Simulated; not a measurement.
**Quasiparticle gap of SnSe2 (layers cut from the bulk crystal)**

Aim: the quasiparticle gap of SnSe2 (layers cut from the bulk crystal), starting from PBE.

Program: an electronic-structure code. Level of theory: PBE, then G0W0 on it, plane waves, PAW. Results are calculated unless marked as measured.

### Step 1. Starting point

The cell holds 6 atoms: 4 Se and 2 Sn. Its edges and angles: a = 3.811 Å, b = 3.811 Å, c = 45.600 Å, α = 90.0°, β = 90.0°, γ = 120.0°. It derives from SnSe2. Regions: layer 1, 3 atoms (2 Se and 1 Sn); layer 2, 3 atoms (2 Se and 1 Sn). Vacuum lies along c.

The start is a generated structure, not a measured one. In the band run's own cell and settings the largest force is 0.10 eV/Å. The Coulomb interaction is cut off across the vacuum.

### Step 2. Relaxation

The structure is relaxed first.

This step: DFT, PBE-D3(BJ), plane waves, PAW; PAW set soft_1.

input.yaml reads:

```yaml
crystal:
  lattice:
    - [3.811, 0.0, 0.0]
    - [-1.9055, 3.3004228138, 0.0]
    - [0.0, 0.0, 45.6]
  atoms:
    - { symbol: Se, position: [0.33333333, 0.66666667, 0.3992135123] }
    - { symbol: Sn, position: [0.0, 0.0, 0.4327192941] }
    - { symbol: Se, position: [0.66666667, 0.33333333, 0.4662250845] }
    - { symbol: Se, position: [0.33333333, 0.66666667, 0.5337749155] }
    - { symbol: Sn, position: [0.0, 0.0, 0.5672807059] }
    - { symbol: Se, position: [0.66666667, 0.33333333, 0.6007864877] }
  periodic: [true, true, false]
kpoints:
  mp_grid: { grid: [6, 6, 1] }
hamiltonian:
  xc: pbe
  dispersion: d3bj
  pseudopotentials: { kind: paw, paw: { folder: soft_1 } }
scf:
  occupations: { method: fermi_dirac, width: 0.02 }
relax:
  f_tol: 0.01
  max_steps: 100
  cell: {}
```

Run with:

```bash
$ dft run input.yaml --threads 2 --pin off --max-ram 92160MiB --backend cuda --events-out ev --progress --plain --runs-dir out --devices 1 --max-vram 13GiB
```

Numbers of over 12 decimals in the logs are rounded to 6 here.

Output:

```text
GPUs: using 1 of 1 available (devices: 1).
Engine: dft, x86_64-unknown-linux-gnu
Pseudopotentials: kind: paw
Pseudopotential: Se, paw, valence charge 16, recommended cutoff 420 eV (normal), soft_1/Se.paw
Pseudopotential: Sn, paw, valence charge 14, recommended cutoff 420 eV (normal), soft_1/Sn.paw
Functional definition: PBE
  parameter kappa = 0.804
  parameter beta = 0.066725
  exchange = pbe_x(kappa = kappa, mu = beta*pi^2/3)
  correlation = pbe_c(beta = beta)
device memory: the entry about to start is reckoned to put 3.5 GiB on a device that reports 61.6 GiB free (of which the cap on the GPU budget leaves the run 13.0 GiB)
GPU FFT provider: cuFFT
GPU libraries: cuBLAS 13.8.2, cuFFT 12.4.0, cuSOLVER 12.3.4
Crystal: 6 atoms, lattice volume = 573.553 Å³
Basis set: ecut = 420 eV, 11205 PW (Γ), exchange–correlation on 54×54×640 points (8 copies of the dense FFT grid, shifted against one another)
Bands: 56, of which v1, the nominal top of the filled ones, is band 46 counted from 1 (45 counted from 0)
Symmetry: 12 space group operations
Space group: P-3m1 (ITA 164), of the structure as read, at distance tolerance 8.3e-5 Å
k-points: 7 of 36
Non-local potential: Se, projectors of the file, l = 0: 2, l = 1: 2, l = 2: 3, l = 3: 1
Non-local potential: Sn, projectors of the file, l = 0: 2, l = 1: 2, l = 2: 2, l = 3: 1
PAW form: soft (Blöchl's): semilocal exchange-correlation on the pseudo side does not see the compensation charge
PAW one-centre angular grid: Se, 590 points (default); XC on 64 Gauss nodes
PAW one-centre angular grid: Sn, 590 points (default); XC on 64 Gauss nodes
Initial density: superposition of atomic densities (neutral atoms: chi_scale 0, normalization atom)
Initial wavefunctions: pseudopotential atomic-orbital guess
GPU buffer pool allocated for 233280 grid points (all kernels)
GPU transforms: local potential and band sums: pruned to the plane-wave sphere, on 25×25×320
Functional: x = pbe(κ = 0.804, μ = 0.219515), c = pbe(β = 0.066725)
iter 1 solved again at ethr=2.27e-3 eV; its pass at ethr=3.10e-3 eV (dr2=2.09e0 eV) is discarded
SCF iter   1: F=—  HF=-33929.166284 eV  |F-HF|=—  |Δ(HF+E_count)|=         —  Δρ=1.61e-2  dr2=2.09e0  ethr=2.27e-3  ⟨swp⟩=1.9  Hψ=2684  notcnv=0
preconditioner: auto → Resta (q_TF=auto, 2.011 Å⁻¹)  ε∞=1.5  [insulator: Δε(μ)=1.216 eV  Ē_g=15.858 eV  σ=0.020 eV  W_gap=1.00  n_scr=82 (ndim 8)  ℏωp=11.2 eV  f_vac=0.719  D(μ)=0.00/eV (n_scr^D=0)  ε∞_Penn≈1.5  vacuum switching on, ρ_ref=1.8e-2 e/Å³]
SCF iter   2: F=—  HF=-33928.620974 eV  |F-HF|=—  |Δ(HF+E_count)|=   5.45e-1  Δρ=6.92e-3  dr2=2.54e-1  ethr=2.27e-3  ⟨swp⟩=4.3  Hψ=786  notcnv=0
SCF iter   3: F=—  HF=-33928.596188 eV  |F-HF|=—  |Δ(HF+E_count)|=   2.48e-2  Δρ=3.47e-3  dr2=5.58e-2  ethr=2.76e-4  ⟨swp⟩=3.7  Hψ=666  notcnv=0  defer=31
SCF iter   4: F=—  HF=-33928.595432 eV  |F-HF|=—  |Δ(HF+E_count)|=   7.56e-4  Δρ=8.08e-4  dr2=7.32e-3  ethr=6.07e-5  ⟨swp⟩=4.0  Hψ=655  notcnv=0  defer=31
SCF iter   5: F=—  HF=-33928.597957 eV  |F-HF|=—  |Δ(HF+E_count)|=   2.53e-3  Δρ=6.08e-4  dr2=2.42e-2  ethr=7.96e-6  ⟨swp⟩=3.4  Hψ=658  notcnv=0  defer=31  recentre
SCF iter   6: F=—  HF=-33928.595396 eV  |F-HF|=—  |Δ(HF+E_count)|=   2.56e-3  Δρ=2.05e-4  dr2=3.01e-4  ethr=7.96e-6  ⟨swp⟩=3.0  Hψ=493  notcnv=0  defer=31
SCF iter   7: F=—  HF=-33928.595332 eV  |F-HF|=—  |Δ(HF+E_count)|=   6.39e-5  Δρ=5.96e-5  dr2=2.76e-5  ethr=3.27e-7  ⟨swp⟩=3.0  Hψ=746  notcnv=0  defer=31
SCF iter   8: F=—  HF=-33928.595563 eV  |F-HF|=—  |Δ(HF+E_count)|=   2.31e-4  Δρ=2.24e-5  dr2=2.05e-6  ethr=3.00e-8  ⟨swp⟩=3.0  Hψ=683  notcnv=0  defer=31
SCF iter   9: F=—  HF=-33928.595565 eV  |F-HF|=—  |Δ(HF+E_count)|=   2.12e-6  Δρ=5.24e-6  dr2=2.81e-7  ethr=2.22e-9  ⟨swp⟩=3.0  Hψ=767  notcnv=0  defer=31
SCF iter  10: F=-33928.595565 eV  HF=-33928.595565 eV  |F-HF|=6.11e-10  |Δ(HF+E_count)|=   3.67e-8  Δρ=7.86e-7  dr2=3.34e-9  ethr=1.09e-10  ⟨swp⟩=6.9  Hψ=1708  notcnv=0
SCF 1 converged in 10 iterations: F = -33928.595565 eV  dr2 = 3.34e-9
  greatest PAW one-centre occupation: 1.000 electrons in one spin orbital (limit 2), on the Se atom at site 3 (counted from 0), in its partial waves of l = 2
relax step   1: F+E_penalty+E_count = -33928.59556468 eV  Δ(F+E_penalty+E_count) = +0.000e0 eV  max|allowed force component| = 8.081e-1 eV/Å  Δτ_max = 0.0000 Å  P = +3.450 N/m  Ω = 573.553 Å³  fix = [c, alpha, beta]  reactions: c +0.000 N/m  (10 SCF iters, dr2 threshold 1.00e-7 eV, accepted)
[...]
relax step   2: F+E_penalty+E_count = -33928.51492990 eV  Δ(F+E_penalty+E_count) = +8.063e-2 eV  max|allowed force component| = 9.388e-1 eV/Å  Δτ_max = 0.1954 Å  P = -1.511 N/m  Ω = 574.932 Å³  energy of the carried Pulay correction = -2.652e-5 eV  fix = [c, alpha, beta]  (7 SCF iters, dr2 threshold 6.00e-7 eV, rejected (line search))
[...]
relax step   3: F+E_penalty+E_count = -33928.71827613 eV  Δ(F+E_penalty+E_count) = -1.227e-1 eV  max|allowed force component| = 4.615e-2 eV/Å  Δτ_max = 0.0937 Å  P = -0.032 N/m  Ω = 579.653 Å³  energy of the carried Pulay correction = -1.168e-4 eV  fix = [c, alpha, beta]  reactions: c -0.000 N/m  (11 SCF iters, accepted)
[...]
relax step   4: F+E_penalty+E_count = -33928.71956382 eV  Δ(F+E_penalty+E_count) = -1.288e-3 eV  max|allowed force component| = 2.440e-2 eV/Å  Δτ_max = 0.0975 Å  P = +0.324 N/m  Ω = 580.124 Å³  energy of the carried Pulay correction = -1.258e-4 eV  fix = [c, alpha, beta]  reactions: c +0.000 N/m  (8 SCF iters, dr2 threshold 1.33e-7 eV, accepted)
[...]
relax step   5: F+E_penalty+E_count = -33928.72089700 eV  Δ(F+E_penalty+E_count) = -1.333e-3 eV  max|allowed force component| = 2.301e-3 eV/Å  Δτ_max = 0.0386 Å  P = +0.046 N/m  Ω = 581.278 Å³  energy of the carried Pulay correction = -1.477e-4 eV  fix = [c, alpha, beta]  reactions: c +0.000 N/m  (7 SCF iters, dr2 threshold 7.15e-8 eV, accepted)
[...]
relax step   6: F+E_penalty+E_count = -33928.72104043 eV  Δ(F+E_penalty+E_count) = -1.434e-4 eV  max|allowed force component| = 2.282e-3 eV/Å  Δτ_max = 0.0000 Å  P = +0.045 N/m  Ω = 581.278 Å³  fix = [c, alpha, beta]  reactions: c +0.000 N/m  stress off target by 4.52e-2 N/m on what of the cell is left free  SCF on the basis re-selected at this cell (its energy is not comparable with the rows above)  (8 SCF iters)
basis re-selected at this cell: Δ(F+E_penalty+E_count) = -1.434e-4 eV, ΔP = -0.001 N/m vs the last step (what re-selecting the basis moved, of the pressure what is left beyond the Pulay correction that the steps carried, after the strain that the cell walked since its last selection, with what the two solves' SCF thresholds leave and, on support functions, any second-order correction that the steps lacked; it is no m [...]
SCF converged after 8 iterations
Free energy (F): -33928.721040 eV
Harris-Foulkes:  -33928.721040 eV  (|F-HF|=4.57e-9)
Internal energy: -33928.721040 eV  (E = F + TS)
E sigma→0 (E₀):  -33928.721040 eV
Entropy (-TS):   -0.000000 eV (-0.000 meV/atom)
Fermi energy:    -5.599674 eV
--- Per-component energies (eV) ---
  E_band       = -3000.676870
  E_kinetic    = 779.003821
  E_local      = -468938.223747  (includes V_loc(G=0)·N_el)
  E_nonlocal   = -1127.217267
  E_hartree    = 234106.039190
  E_xc         = -590.564613
  E_vxc        = -520.211036  (∫ρ·V_xc dr)
  E_paw        = -17263.453198  (= ΣΔE_a)
  E_vpaw       = -1406.106575  (= ΣTr[D̂ρ^β])
  E_aug_tail   = -0.000931  (compensation charges beyond the density's cutoff)
  E_ewald      = 219107.533020
  E_disp       = -1.837315  (pairwise vdW)
  E_smearing   = -0.000000  (= −TS)
  E_closure    = 0.000000  (closes the sum)
  Σ components = -33928.721040   (vs F -33928.721040, Δ=0.00e0)
--- Forces (eV/Å), atoms counted from 1 ---
  atom   1  Se     0.00000000    -0.00000000    -0.00071635
  atom   2  Sn     0.00000000     0.00000000     0.00228151
  atom   3  Se     0.00000000     0.00000000     0.00160980
  atom   4  Se     0.00000000    -0.00000000    -0.00160980
  atom   5  Sn    -0.00000000    -0.00000000    -0.00228151
  atom   6  Se     0.00000000     0.00000000     0.00071635
  max |Σ_I F_I| component: 2.31e-18 eV/Å
--- 2D stress c σ (N/m, compression-positive) ---
        0.045233      -0.000000      -0.000000
       -0.000000       0.045233       0.000000
       -0.000000       0.000000       0.000000
  P = ½ c Tr σ = 0.0452 N/m
--- Band table (eV; the first three rows and the last of 7) ---
  k-point 0: bands = [... 42 lower, -6.1574, -6.1574, -6.0381, -6.0381, -4.6759, -3.7915, -2.9135, -2.8038, ... 6 higher]
  k-point 1: bands = [... 42 lower, -7.0804, -6.2157, -6.1362, -5.9380, -3.9308, -3.6330, -2.2108, -1.8439, ... 6 higher]
  k-point 2: bands = [... 42 lower, -6.9738, -6.4568, -6.3872, -6.1011, -4.8490, -4.4757, -1.9232, -1.6760, ... 6 higher]
  k-point 6: bands = [... 42 lower, -7.2644, -7.2644, -6.4774, -6.4774, -4.5957, -3.8557, -1.1440, -1.1440, ... 6 higher]
  the weakly bound empty levels are not read free of the cell's end (no_gap_told)
--- Relaxed structure (5 steps of the walk, 4 accepted, 1 SCFs on fresh bases) ---
  F+E_penalty+E_count = -33928.72104043 eV   max|allowed force component| = 2.282e-3 eV/Å   (the final SCF, on the basis selected at the relaxed cell)
  cell:  # Å, volume = 581.2775 Å³
    - [3.836578, 0, 0]
    - [-1.918289, 3.322574, 0]
    - [0, 0, 45.6]
  atoms:
    - { symbol: Se, position: [0.333333, 0.666667, 0.399390] }
    - { symbol: Sn, position: [2.9132219295870615e-18, 8.323491227391594e-19, 0.434347] }
    - { symbol: Se, position: [0.666667, 0.333333, 0.469320] }
    - { symbol: Se, position: [0.333333, 0.666667, 0.530680] }
    - { symbol: Sn, position: [-2.9132219295870615e-18, -8.323491227391594e-19, 0.565653] }
    - { symbol: Se, position: [0.666667, 0.333333, 0.600610] }
```

Run time: 17 s. Hardware: 1 × NVIDIA H100 80GB HBM3 (shared by 6 runs) with 2 threads of AMD EPYC 7R13 (Zen 3), shared host; peak memory 1.1 GiB.

The steps of the relaxation:

| step | energy less that of the first step (eV) | largest force component (eV/Å) | volume (Å³) |
| --- | --- | --- | --- |
| 1 | 0.0000 | 0.8081 | 573.55 |
| 2 | 0.0806 | 0.9388 | 574.93 |
| 3 | -0.1227 | 0.0462 | 579.65 |
| 4 | -0.1240 | 0.0244 | 580.12 |
| 5 | -0.1253 | 0.0023 | 581.28 |
| 6* | -0.1255 | 0.0023 | 581.28 |

Relaxation steps marked * repeat the geometry before them on a plane-wave basis chosen anew for their cell, so energy and pressure can jump there. Relaxation step 2 was tried and not accepted.

Forces are held to the 12 operations that the run works with; a distortion that breaks them can't arise in this run.

| cell as run | before | after | change |
| --- | --- | --- | --- |
| a (Å) | 3.811 | 3.837 | +0.7 % |
| b (Å) | 3.811 | 3.837 | +0.7 % |

The atoms that moved most (Å, along periodic axes as changes of fractional coordinates times the final cell, across vacuum about the mean position):

| atom | dx | dy | dz | length |
| --- | --- | --- | --- | --- |
| Se3 | 0.000 | 0.000 | 0.141 | 0.141 |
| Se4 | 0.000 | 0.000 | -0.141 | 0.141 |
| Sn5 | 0.000 | 0.000 | -0.074 | 0.074 |
| Sn2 | 0.000 | 0.000 | 0.074 | 0.074 |
| Se1 | 0.000 | 0.000 | 0.008 | 0.008 |
| Se6 | 0.000 | 0.000 | -0.008 | 0.008 |

The relaxed structure:

```xyz
6
Lattice="3.8366 0.0000 0.0000 -1.9183 3.3226 0.0000 0.0000 0.0000 45.6000" Properties=species:S:1:pos:R:3
Se    0.0000    2.2150   18.2122
Sn    0.0000    0.0000   19.8062
Se    1.9183    1.1075   21.4010
Se    0.0000    2.2150   24.1990
Sn    0.0000    0.0000   25.7938
Se    1.9183    1.1075   27.3878
```

The program's warnings for this run: band table not solved further.

### Step 3. Bands along the symmetry lines

Levels along a band path and on the mesh show where this functional puts the band edges.

This step: DFT, PBE, plane waves, PAW; PAW set soft_1.

The cell differs from the one that the last finished run ended in (c 45.600 → 41.600 Å).

input.yaml reads:

```yaml
crystal:
  lattice:
    - [3.8365779286, 0.0, 0.0]
    - [-1.9182889643, 3.3225739498, 0.0]
    - [0.0, 0.0, 41.6]
  atoms:
    - { symbol: Se, position: [0.3333333333, 0.6666666667, 0.3897155451] }
    - { symbol: Sn, position: [0.0, 0.0, 0.4280343979] }
    - { symbol: Se, position: [0.6666666667, 0.3333333333, 0.4663695837] }
    - { symbol: Se, position: [0.3333333333, 0.6666666667, 0.5336304163] }
    - { symbol: Sn, position: [0.0, 0.0, 0.5719656021] }
    - { symbol: Se, position: [0.6666666667, 0.3333333333, 0.6102844549] }
  periodic: [true, true, false]
kpoints:
  mp_grid: { grid: [6, 6, 1] }
  band_path:
    path:
      - [0, 0, 0]
      - [0.5, 0, 0]
      - [0.3333333333333, 0.3333333333333, 0]
      - [0, 0, 0]
    npoints: 10
hamiltonian:
  xc: pbe
  pseudopotentials: { kind: paw, paw: { folder: soft_1 } }
scf:
  occupations: { method: fermi_dirac, width: 0.02 }
  n_extra_bands: 6
output:
  eigenvalues: true
  forces: true
  stress: true
  write_density: true
  write_potential: true
  elf: true
  volumetric_format: npy
```

Output:

```text
[...]
GPUs: using 1 of 1 available (devices: 1).
[...]
GPU FFT provider: cuFFT
GPU libraries: cuBLAS 13.8.2, cuFFT 12.4.0, cuSOLVER 12.3.4
Crystal: 6 atoms, lattice volume = 530.288 Å³
Basis set: ecut = 420 eV, 10375 PW (Γ), exchange–correlation on 54×54×576 points (8 copies of the dense FFT grid, shifted against one another)
Bands: 52, of which v1, the nominal top of the filled ones, is band 46 counted from 1 (45 counted from 0)
Symmetry: 12 space group operations
[...]
k-points: 7 of 36
[...]
GPU buffer pool allocated for 209952 grid points (all kernels)
[...]
SCF iter  10: F=-33926.883729 eV  HF=-33926.883729 eV  |F-HF|=9.68e-9  |Δ(HF+E_count)|=   1.35e-8  Δρ=1.18e-6  dr2=1.53e-8  ethr=1.09e-10  ⟨swp⟩=23.6  Hψ=3699  notcnv=0
SCF 1 converged in 10 iterations: F = -33926.883729 eV  dr2 = 1.53e-8
[...]
NSCF: frozen V_eff on 31 k-points
SCF converged after 10 iterations
Free energy (F): -33926.883729 eV
[...]
Internal energy: -33926.883729 eV  (E = F + TS)
E sigma→0 (E₀):  -33926.883729 eV
Entropy (-TS):   -0.000000 eV (-0.000 meV/atom)
Fermi energy:    -5.599694 eV
[...]
--- Forces (eV/Å), atoms counted from 1 ---
  atom   1  Se    -0.00000000     0.00000000    -0.09690230
  atom   2  Sn    -0.00000000    -0.00000000    -0.06438861
  atom   3  Se    -0.00000000    -0.00000000    -0.02224425
  atom   4  Se    -0.00000000     0.00000000     0.02224425
  atom   5  Sn     0.00000000     0.00000000     0.06438861
  atom   6  Se     0.00000000    -0.00000000     0.09690230
  max |Σ_I F_I| component: 1.16e-18 eV/Å
--- 2D stress c σ (N/m, compression-positive) ---
        2.451875       0.000000       0.000000
       -0.000000       2.451875       0.000000
        0.000000       0.000000       0.000000
  P = ½ c Tr σ = 2.4519 N/m
--- Band table (eV; the first three rows and the last of 7) ---
  k-point 0: bands = [... 42 lower, -6.1574, -6.1574, -6.0381, -6.0381, -4.6759, -3.7915, -2.9135, -2.8038, ... 2 higher]
  k-point 1: bands = [... 42 lower, -7.0804, -6.2157, -6.1362, -5.9380, -3.9309, -3.6330, -2.2108, -1.8439, ... 2 higher]
  k-point 2: bands = [... 42 lower, -6.9738, -6.4568, -6.3872, -6.1011, -4.8491, -4.4757, -1.9233, -1.6761, ... 2 higher]
  k-point 6: bands = [... 42 lower, -7.2644, -7.2644, -6.4774, -6.4774, -4.5957, -3.8557, -1.1440, -1.1440, ... 2 higher]
```

Elapsed: 9.2 s, on 1 × NVIDIA H100 80GB HBM3 (shared by 6 runs) with 2 threads; peak memory 1.1 GiB.

Reading the cycles: dr2 is the Hartree energy of the density residual (eV), the measure of convergence; HF is the Harris–Foulkes estimate of the energy, which meets the free energy F at convergence.

Numbers from this step:

| Item | Value |
| --- | --- |
| filled bands | 46 |
| gap | 0.6591 eV |
| valence top at | k = (0.150, 0.000, 0.000) |
| conduction bottom at | M |
| least direct gap | 0.9340 eV |
| cell height | 41.60 Å |
| thickness between outer atoms | 9.176 Å |
| ionisation potential (top face) | 5.934 eV |
| electron affinity (top face) | 5.275 eV |

Over mesh and path the gap is 0.659 eV, from k = (0.150, 0.000, 0.000) to k = (0.500, 0.000, 0.000). The least direct gap found is 0.934 eV, at k = (0.500, 0.000, 0.000).

The electronic bands at the labelled points (eV, zero at the top of the highest nominally filled band):

| point | band 43 | band 44 | band 45 | band 46 | band 47 | band 48 | band 49 | band 50 |
| --- | --- | --- | --- | --- | --- | --- | --- | --- |
| Γ | -0.22 | -0.22 | -0.10 | -0.10 | 1.26 | 2.14 | 3.02 | 3.13 |
| halfway | -1.20 | -0.33 | -0.32 | -0.07 | 1.53 | 1.99 | 3.93 | 4.32 |
| M | -1.10 | -0.70 | -0.59 | -0.27 | 0.66 | 1.00 | 3.87 | 4.15 |
| halfway | -1.19 | -1.15 | -0.72 | -0.46 | 1.44 | 1.57 | 4.69 | 4.92 |
| K | -1.33 | -1.33 | -0.54 | -0.54 | 1.34 | 2.08 | 4.79 | 4.79 |
| halfway | -1.12 | -0.98 | -0.63 | -0.12 | 2.05 | 2.09 | 4.56 | 4.66 |
| Γ | -0.22 | -0.22 | -0.10 | -0.10 | 1.26 | 2.14 | 3.02 | 3.13 |

ELF in the ca plane at fractional y = 0.000, with atoms of Sn within 0.2 Å of it. It is the smooth field of the valence electrons, not physical close to the nuclei.

Ten even steps from '0' (0.00) to '9' (0.73), each cell a mean:
```
00000000000000000001232000232100000013310013
00000000000000000112343222343210001234332233
00000000000000012456764333466642013566543345
00000000000000135799986323689984126898743347
00000000000000147999986213689995127999742247
00000000000000136899986323689984127999742247
00000000000000024678875333578863015788643346
00000000000000001234553333455431002345433334
00000000000000000001233101332100000123320023
00000000000000000001232000232000000013300013
```
Columns run along c (16.0 Å, from fractional 0.22 to 0.60 of the cell), rows up along a (3.8 Å). Atoms in or near the plane, at fractional coordinates: Sn at (0.43, 0.00), Sn at (0.57, 0.00).

Valence density in the ca plane at fractional y = 0.000, with atoms of Sn within 0.2 Å of it. It is the smooth field of the valence electrons, not physical close to the nuclei.

Ten steps, logarithmic in the rise over the least value, from '0' (0 e/Å³) to '9' (11 e/Å³), each cell a mean:
```
00000000000000000000125898521000000012479973
00000000000000000001123666321100000112356642
00000000000000000011222232222110001122223322
00000000000000000112222111222211011222221122
00000000000000000122322111223221111232211112
00000000000000000122222111222221111222211112
00000000000000000112222222222211001122222222
00000000000000000011123444321110000112234432
00000000000000000001124787421100000012368863
00000000000000000000126999621000000012489974
```
Columns run along c (16.0 Å, from fractional 0.22 to 0.60 of the cell), rows up along a (3.8 Å). Atoms in or near the plane, at fractional coordinates: Sn at (0.43, 0.00), Sn at (0.57, 0.00).

(Continued in part 2 of 2.)

[Paths, hosts, dates, memory and timing lines, banners, echoed tables and standing remarks are left out of the program output.]

[Logs are printed without paths, hosts, clocks, repeated set-up lines and the standing remarks that a program may print on its own settings, such as how far it seeks lower states.]

[Runs of the session that timed out or met a known fault of the program may be left out.]

[Cells called generated may have been cut or substituted from an entry of the Crystallography Open Database or the Materials Project.]

[Hosts, paths, dates, database ids (printed as entryN), source tags and the programs' standing remarks are cut or masked in the printed files.]
